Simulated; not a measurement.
**V_C (site 1) in SiC (P6_3mc), charge 0**

Wanted: the geometry of V_C (site 1) at charge 0 in SiC (P6_3mc), and the states that it brings. We take a cell of 108 host atoms with 1 C taken out.

Calculated with an electronic-structure code; plane-wave PAW DFT, r2SCAN and HSE06; relaxation and single points of a defect supercell.

### 1. Starting point

The cell holds 107 atoms: 54 Si and 53 C. Its edges and angles: a = 9.236 Å, b = 9.236 Å, c = 15.108 Å, α = 90.0°, β = 90.0°, γ = 120.0°. It derives from SiC (space group P6_3mc). Nearest the centre at fractional (0.556, 0.444, 0.542): Si88 at 1.89 Å, Si100 at 1.89 Å, Si53 at 1.89 Å, Si51 at 1.89 Å, C47 at 3.08 Å, C94 at 3.08 Å, C106 at 3.08 Å, C11 at 3.08 Å.

Known beforehand: the electronic dielectric constant, (7.09, 7.09, 7.35), and the static one, (10.43, 10.43, 10.95), computed on the host (DFPT, PBEsol, on the r2SCAN cell), and a cell off the functional's own equilibrium shifts the ionic part.

The cell's shortest repeat is 9.2 Å.

### 2. Relaxation, r2SCAN

Random displacements of about 0.05 Å break the site symmetry at the start, so that the relaxation can reach a distorted minimum if there is one. Forces are taken at one point at (¼, ¼, ¼).

Input file q0.relax/input.yaml:

```yaml
crystal:
  lattice:
    - [3.07866498, 0.0, 0.0]
    - [-1.53933249, 2.66620208, 0.0]
    - [0.0, 0.0, 15.1078644]
  atoms:
    - { symbol: Si, position: [0.333333, 0.666667, 0.832985] }
    - { symbol: Si, position: [0.666667, 0.333333, 0.332985] }
    - { symbol: Si, position: [0.666667, 0.333333, 0.666501] }
    - { symbol: Si, position: [0.333333, 0.666667, 0.166501] }
    - { symbol: Si, position: [0.0, 0.0, 0.499722] }
    - { symbol: Si, position: [0.0, 0.0, 0.999722] }
    - { symbol: C, position: [0.0, 0.0, 0.874367] }
    - { symbol: C, position: [0.0, 0.0, 0.374367] }
    - { symbol: C, position: [0.333333, 0.666667, 0.707997] }
    - { symbol: C, position: [0.666667, 0.333333, 0.207997] }
    - { symbol: C, position: [0.666667, 0.333333, 0.541528] }
    - { symbol: C, position: [0.333333, 0.666667, 0.041528] }
  supercell: [3, 3, 1]
  defects: [{ vacancy: 58 }]
basis:
  ecutwfc: 500
  xc_grid: 2
hamiltonian:
  xc: r2scan
  pseudopotentials: { kind: paw, paw: { folder: soft_1 } }
kpoints:
  mp_grid: { grid: [1, 1, 1], shift: [0.25, 0.25, 0.25] }
scf:
  occupations: { method: fixed }
  max_iter: 80
output:
  forces: true
  charged_corrections:
    epsilon: [7.09, 7.09, 7.35]
    static_epsilon: [10.43, 10.43, 10.95]
    defect_position: [0.555556, 0.444444, 0.541529]
relax:
  f_tol: 0.02
  max_steps: 60
  random_displacement: { amplitude: 0.05, seed: 7303 }
checkpoint:
  write: "../q0.relax.run"
  compress: false
  write_wavefunctions: true
  write_every: 100000
```

Run with:

```sh
dft run input.yaml --threads 8 --pin off --max-ram 18841MiB --backend cpu --events-out ev --progress --plain --runs-dir out
```

Numbers of over 12 decimals in the logs are rounded to 6 here.

The program printed:

```text
[... repeated set-up lines and file paths are left out, and long positions are rounded to six places ...]
Engine: dft, aarch64-unknown-linux-gnu
Pseudopotentials: kind: paw
Pseudopotential: Si, paw, valence charge 4, recommended cutoff 500 eV (meta_gga), soft_1/Si.paw
Pseudopotential: C, paw, valence charge 4, recommended cutoff 500 eV (meta_gga), soft_1/C.paw
Functional definition: r2SCAN
  parameter k0 = 0.174
  parameter k1 = 0.065
  parameter a1 = 4.9479
  exchange = r2scan_x(k0 = k0, k1 = k1, a1 = a1)
  correlation = r2scan_c
Crystal: 107 atoms, lattice volume = 1116.095 Å³
Basis set: ecut = 500 eV, 28399 PW (Γ), exchange–correlation on 144×144×240 points (8 copies of the dense FFT grid, shifted against one another)
Bands: 321, of which v1, the nominal top of the filled ones, is band 214 counted from 1 (213 counted from 0)
Symmetry: 1 space group operations
k-points: 1
Non-local potential: Si, projectors of the file, l = 0: 2, l = 1: 2, l = 2: 1
Non-local potential: C, projectors of the file, l = 0: 2, l = 1: 2, l = 2: 1
PAW form: soft (Blöchl's): semilocal exchange-correlation on the pseudo side does not see the compensation charge
PAW frozen core: Si, regenerated for the run's functional (the file was generated under x = pbe(κ = 0.804, μ = 0.219515), c = pbe(β = 0.066725))
PAW frozen core: C, regenerated for the run's functional (the file was generated under x = pbe(κ = 0.804, μ = 0.219515), c = pbe(β = 0.066725))
PAW one-centre angular grid: Si, 302 points (default); XC on 160 Gauss nodes
PAW one-centre angular grid: C, 302 points (default); XC on 219 of its mesh's 2255 points in the sphere
Initial density: superposition of atomic densities (chi_scale 0.1, normalization cell, long waves kept (reshape's long-wave potential 0.15 eV rms))
Initial wavefunctions: pseudopotential atomic-orbital guess
Functional: x = r2scan, c = r2scan; τ floored in thin density (d = 2e-4 eV/Å³)
SCF iter   1: F=—  HF=-47932.621757 eV  |F-HF|=—  |Δ(HF+E_count)|=         —  Δρ=1.31e-1  dr2=2.39e2  dr2_τ=2.71e1  ethr=3.10e-3  ⟨swp⟩=5.0  Hψ=1102  notcnv=0  defer=105
preconditioner: auto → Resta (q_TF=auto, 2.325 Å⁻¹)  ε∞=3.9  [insulator: Δε(μ)=0.241 eV  Ē_g=13.576 eV  n_scr=244 (ndim 8)  ℏωp=23.0 eV  f_vac=0.000  ε∞_Penn≈3.9]
SCF iter   2: F=—  HF=-47873.326973 eV  |F-HF|=—  |Δ(HF+E_count)|=    5.93e1  Δρ=4.81e-2  dr2=2.41e1  dr2_τ=2.75e0  ethr=3.10e-3  ⟨swp⟩=3.0  Hψ=669  notcnv=0  defer=105
SCF iter   3: F=—  HF=-47874.831977 eV  |F-HF|=—  |Δ(HF+E_count)|=    1.51e0  Δρ=1.87e-2  dr2=2.59e0  dr2_τ=8.33e-2  ethr=3.10e-3  ⟨swp⟩=3.0  Hψ=493  notcnv=0  defer=105
SCF iter   4: F=—  HF=-47875.375447 eV  |F-HF|=—  |Δ(HF+E_count)|=   5.43e-1  Δρ=4.21e-3  dr2=4.90e-1  dr2_τ=9.98e-3  ethr=6.05e-4  ⟨swp⟩=3.0  Hψ=437  notcnv=0  defer=105
SCF iter   5: F=—  HF=-47875.334013 eV  |F-HF|=—  |Δ(HF+E_count)|=   4.14e-2  Δρ=1.62e-3  dr2=5.23e-2  dr2_τ=1.54e-3  ethr=1.15e-4  ⟨swp⟩=4.0  Hψ=418  notcnv=0  defer=105
SCF iter   6: F=—  HF=-47875.332260 eV  |F-HF|=—  |Δ(HF+E_count)|=   1.75e-3  Δρ=4.82e-4  dr2=3.35e-3  dr2_τ=1.05e-4  ethr=1.22e-5  ⟨swp⟩=4.0  Hψ=386  notcnv=0  defer=105
SCF iter   7: F=—  HF=-47875.332347 eV  |F-HF|=—  |Δ(HF+E_count)|=   8.67e-5  Δρ=1.73e-4  dr2=5.15e-4  dr2_τ=1.40e-5  ethr=7.82e-7  ⟨swp⟩=3.0  Hψ=523  notcnv=0  defer=105
SCF iter   8: F=—  HF=-47875.332396 eV  |F-HF|=—  |Δ(HF+E_count)|=   4.85e-5  Δρ=5.23e-5  dr2=4.09e-5  dr2_τ=1.66e-6  ethr=1.20e-7  ⟨swp⟩=2.0  Hψ=326  notcnv=0  defer=105
SCF iter   9: F=-47875.332401 eV  HF=-47875.332402 eV  |F-HF|=1.33e-6  |Δ(HF+E_count)|=   6.26e-6  Δρ=1.75e-5  dr2=4.88e-6  dr2_τ=2.78e-7  ethr=2.34e-9  ⟨swp⟩=5.0  Hψ=1077  notcnv=0
SCF 1 converged in 9 iterations: F = -47875.332401 eV  dr2 = 4.88e-6
  greatest PAW one-centre occupation: 0.670 electrons in one spin orbital (limit 2), on the C atom at site 22 (counted from 0), in its partial waves of l = 0
relax step   1: F+E_penalty+E_count = -47875.33240068 eV  Δ(F+E_penalty+E_count) = +0.000e0 eV  max|allowed force component| = 2.226e0 eV/Å  Δτ_max = 0.0000 Å  (9 SCF iters, dr2 threshold 1.00e-5 eV, accepted)
[... the SCF cycles and remarks between the steps are left out from here to the last step ...]
relax step   2: F+E_penalty+E_count = -47878.34828381 eV  Δ(F+E_penalty+E_count) = -3.016e0 eV  max|allowed force component| = 1.366e0 eV/Å  Δτ_max = 0.1094 Å  (6 SCF iters, dr2 threshold 1.00e-4 eV, accepted)
relax step   3: F+E_penalty+E_count = -47879.45190550 eV  Δ(F+E_penalty+E_count) = -1.104e0 eV  max|allowed force component| = 4.737e-1 eV/Å  Δτ_max = 0.1475 Å  (6 SCF iters, dr2 threshold 1.00e-4 eV, accepted)
relax step   4: F+E_penalty+E_count = -47879.55790759 eV  Δ(F+E_penalty+E_count) = -1.060e-1 eV  max|allowed force component| = 1.566e-1 eV/Å  Δτ_max = 0.0471 Å  (5 SCF iters, dr2 threshold 2.70e-5 eV, accepted)
relax step   5: F+E_penalty+E_count = -47879.40588729 eV  Δ(F+E_penalty+E_count) = +1.520e-1 eV  max|allowed force component| = 9.203e-1 eV/Å  Δτ_max = 0.1286 Å  (6 SCF iters, dr2 threshold 2.68e-6 eV, rejected (line search))
relax step   6: F+E_penalty+E_count = -47879.57259972 eV  Δ(F+E_penalty+E_count) = -1.469e-2 eV  max|allowed force component| = 3.787e-2 eV/Å  Δτ_max = 0.0234 Å  (7 SCF iters, accepted)
SCF iter   1: F=—  HF=-47879.573490 eV  |F-HF|=—  |Δ(HF+E_count)|=         —  Δρ=2.53e-4  dr2=6.71e-4  dr2_τ=6.18e-4  ethr=1.38e-6  ⟨swp⟩=5.0  Hψ=614  notcnv=0  defer=105
SCF iter   2: F=—  HF=-47879.573520 eV  |F-HF|=—  |Δ(HF+E_count)|=   3.06e-5  Δρ=1.40e-4  dr2=1.78e-4  dr2_τ=1.92e-6  ethr=1.57e-7  ⟨swp⟩=3.0  Hψ=528  notcnv=0  defer=105
SCF iter   3: F=—  HF=-47879.573491 eV  |F-HF|=—  |Δ(HF+E_count)|=   2.96e-5  Δρ=2.64e-5  dr2=6.10e-6  dr2_τ=7.39e-7  ethr=4.17e-8  ⟨swp⟩=2.0  Hψ=384  notcnv=0  defer=101
SCF iter   4: F=—  HF=-47879.573060 eV  |F-HF|=—  |Δ(HF+E_count)|=   4.31e-4  Δρ=6.69e-6  dr2=3.63e-7  dr2_τ=1.84e-8  ethr=1.42e-9  ⟨swp⟩=2.0  Hψ=421  notcnv=0  defer=100
SCF iter   5: F=-47879.573060 eV  HF=-47879.573060 eV  |F-HF|=2.08e-8  |Δ(HF+E_count)|=   2.10e-7  Δρ=1.85e-6  dr2=4.65e-8  dr2_τ=5.84e-9  ethr=2.34e-11  ⟨swp⟩=5.0  Hψ=960  notcnv=0
SCF 7 converged in 5 iterations: F = -47879.573060 eV  dr2 = 4.65e-8
relax step   7: F+E_penalty+E_count = -47879.57306004 eV  Δ(F+E_penalty+E_count) = -4.603e-4 eV  max|allowed force component| = 1.569e-2 eV/Å  Δτ_max = 0.0050 Å  (5 SCF iters, accepted)
NSCF: frozen V_eff on 1 k-points
the band table was solved once a step of the walk had ended and its energy, with any forces and stress, was formed, with the checks that follow a solve (1665 applications of the Hamiltonian). They found nothing against the state; [...]
iter 1 solved again at ethr=1.09e-11 eV; its pass at ethr=3.10e-3 eV (dr2=4.66e-8 eV) is discarded
SCF iter   1: F=—  HF=-47879.573060 eV  |F-HF|=—  |Δ(HF+E_count)|=         —  Δρ=1.85e-6  dr2=4.66e-8  dr2_τ=5.84e-9  ethr=1.09e-11  ⟨swp⟩=1.0  Hψ=894  notcnv=0
SCF iter   2: F=-47879.573060 eV  HF=-47879.573060 eV  |F-HF|=3.28e-9  |Δ(HF+E_count)|=   2.90e-9  Δρ=7.11e-7  dr2=4.69e-9  dr2_τ=5.68e-10  ethr=1.09e-11  ⟨swp⟩=4.0  Hψ=746  notcnv=0
SCF 8 converged in 2 iterations: F = -47879.573060 eV  dr2 = 4.69e-9
NSCF: frozen V_eff on 1 k-points
the band table was solved once a step of the walk had ended and its energy, with any forces and stress, was formed, with the checks that follow a solve (1043 applications of the Hamiltonian). They found nothing against the state; [...]
SCF converged after 2 iterations
Free energy (F): -47879.573060 eV
Harris-Foulkes:  -47879.573060 eV  (|F-HF|=3.28e-9)
Internal energy: -47879.573060 eV  (E = F + TS)
E sigma→0 (E₀):  -47879.573060 eV
Fermi energy:    10.273504 eV
--- Per-component energies (eV) ---
  E_band       = 1334.816193
  E_kinetic    = 7107.626547
  E_local      = -5176.541304  (includes V_loc(G=0)·N_el)
  E_nonlocal   = 2356.162851
  E_hartree    = 1770.818897
  E_xc         = -5425.832609
  E_vxc        = -6290.856945  (∫ρ·V_xc dr)
  E_paw        = -33371.634878  (= ΣΔE_a)
  E_vpaw       = -495.710444  (= ΣTr[D̂ρ^β])
  E_aug_tail   = 0.000806  (compensation charges beyond the density's cutoff)
  E_vtau       = 292.497000  (kinetic-family band-sum trace: ∫τ·v_τ [+ j·A + Jᵃ·Aᵃ] dr)
  E_ewald      = -15134.732968
  E_core_change = -5.440403  (= ΣΔE_core)
  E_smearing   = -0.000000  (= −TS)
  E_closure    = 0.000000  (closes the sum)
  Σ components = -47879.573060   (vs F -47879.573060, Δ=0.00e0)
--- Forces (eV/Å), atoms counted from 1 ---
  atom   1  Si    -0.00181396     0.00028961    -0.00523404
  atom   2  Si    -0.00030027     0.00135207     0.00434397
  [... 8 atoms left out ...]
  atom  11  C     -0.00046411    -0.00026216     0.00123349
  [... 11 atoms left out ...]
  atom  23  C      0.00545432    -0.00159833     0.00190508
  [... 23 atoms left out ...]
  atom  47  C      0.00431377    -0.00751909    -0.00574489
  [... 3 atoms left out ...]
  atom  51  Si     0.00460131     0.01261709     0.00180743
  [... 1 atom left out ...]
  atom  53  Si     0.00841328    -0.00625346    -0.00661022
  [... 16 atoms left out ...]
  atom  70  C      0.00635275    -0.00635748    -0.00263651
  [... 17 atoms left out ...]
  atom  88  Si    -0.01570266    -0.00472129    -0.00042188
  [... 5 atoms left out ...]
  atom  94  C      0.00259026     0.00407315    -0.00080995
  [... 5 atoms left out ...]
  atom 100  Si    -0.00580366     0.00895926     0.01301780
  [... 5 atoms left out ...]
  atom 106  C      0.00294082    -0.00305406     0.00133584
  [... 1 atom left out ...]
  max |Σ_I F_I| component: 3.30e-2 eV/Å
--- Band table (eV) ---
  k-point 0: bands = ["-6.4787", "-6.2142", "-6.0083", "-5.9550", [... 313 left out ...] "17.9891", "18.0125", "18.0348", "18.0541"]
--- Relaxed structure (7 steps of the walk, 6 accepted, 0 SCFs on fresh bases) ---
  F+E_penalty+E_count = -47879.57306004 eV   max|allowed force component| = 1.569e-2 eV/Å
  atoms:
    - { symbol: Si, position: [0.108720, 0.220728, 0.833002] }
    - { symbol: Si, position: [0.227198, 0.116360, 0.335409] }
    [... 8 atoms left out ...]
    - { symbol: C, position: [0.217760, 0.107129, 0.543279] }
    [... 11 atoms left out ...]
    - { symbol: C, position: [0.219588, 0.446524, 0.543132] }
    [... 23 atoms left out ...]
    - { symbol: C, position: [0.558341, 0.123840, 0.540914] }
    [... 3 atoms left out ...]
    - { symbol: Si, position: [0.525805, 0.427851, 0.661151] }
    [... 1 atom left out ...]
    - { symbol: Si, position: [0.335004, 0.334018, 0.514816] }
    [... 16 atoms left out ...]
    - { symbol: C, position: [0.558715, 0.771173, 0.540736] }
    [... 17 atoms left out ...]
    - { symbol: Si, position: [0.679767, 0.356198, 0.495209] }
    [... 5 atoms left out ...]
    - { symbol: C, position: [0.895244, 0.449732, 0.540705] }
    [... 5 atoms left out ...]
    - { symbol: Si, position: [0.680823, 0.661429, 0.494181] }
    [... 5 atoms left out ...]
    - { symbol: C, position: [0.896157, 0.782268, 0.540103] }
    [... 1 atom left out ...]
```

Wall time 98 s (8 threads of Arm Neoverse V2, shared host); peak memory 3 GiB; 12 min of CPU time.

Step by step:

| step | energy less that of the first step (eV) | largest force component (eV/Å) |
| --- | --- | --- |
| 1 | 0.0000 | 2.2264 |
| 2 | -3.0159 | 1.3661 |
| 3 | -4.1195 | 0.4737 |
| 4 | -4.2255 | 0.1566 |
| 5 | -4.0735 | 0.9203 |
| 6 | -4.2402 | 0.0379 |
| 7 | -4.2407 | 0.0157 |

Relaxation step 5 was tried and not accepted.

The atoms that moved most (Å, from the sites as typed, ahead of the random displacement, the mean shift of all atoms taken out):

| atom | dx | dy | dz | length |
| --- | --- | --- | --- | --- |
| Si51 | -0.195 | -0.137 | -0.077 | 0.250 |
| Si53 | 0.016 | 0.002 | 0.232 | 0.233 |
| Si88 | 0.019 | 0.179 | -0.064 | 0.191 |
| Si100 | 0.158 | -0.046 | -0.080 | 0.183 |
| C92 | -0.103 | -0.066 | -0.100 | 0.158 |
| C56 | 0.061 | 0.044 | 0.117 | 0.139 |
| C47 | -0.030 | 0.098 | -0.005 | 0.102 |
| C70 | 0.063 | -0.057 | -0.008 | 0.085 |

The largest force component ends at 0.0157 eV/Å, within the tolerance of 0.02 eV/Å. The energy fell by 4.24 eV, counted from the randomly displaced start.

The atoms nearest to the centre after the run:

| atom | distance (Å) |
| --- | --- |
| Si53 | 1.810 |
| Si51 | 1.823 |
| Si88 | 1.845 |
| Si100 | 1.884 |
| C92 | 2.924 |
| C56 | 2.953 |
| C47 | 2.974 |
| C70 | 3.003 |

[end of part 1 of 2]

[Logs are printed without paths, hosts, clocks, repeated set-up lines and the standing remarks that a program may print on its own settings, such as how far it seeks lower states.]

[Hosts, paths, dates, database ids (printed as entryN), source tags and the programs' standing remarks are cut or masked in the printed files.]

[A defect's name tells the site on which it was built; relaxed atoms can leave that site.]

[For some hosts the program warned that the k-mesh of the response run may be too coarse for force constants and the static dielectric constant; such warnings are not shown here.]
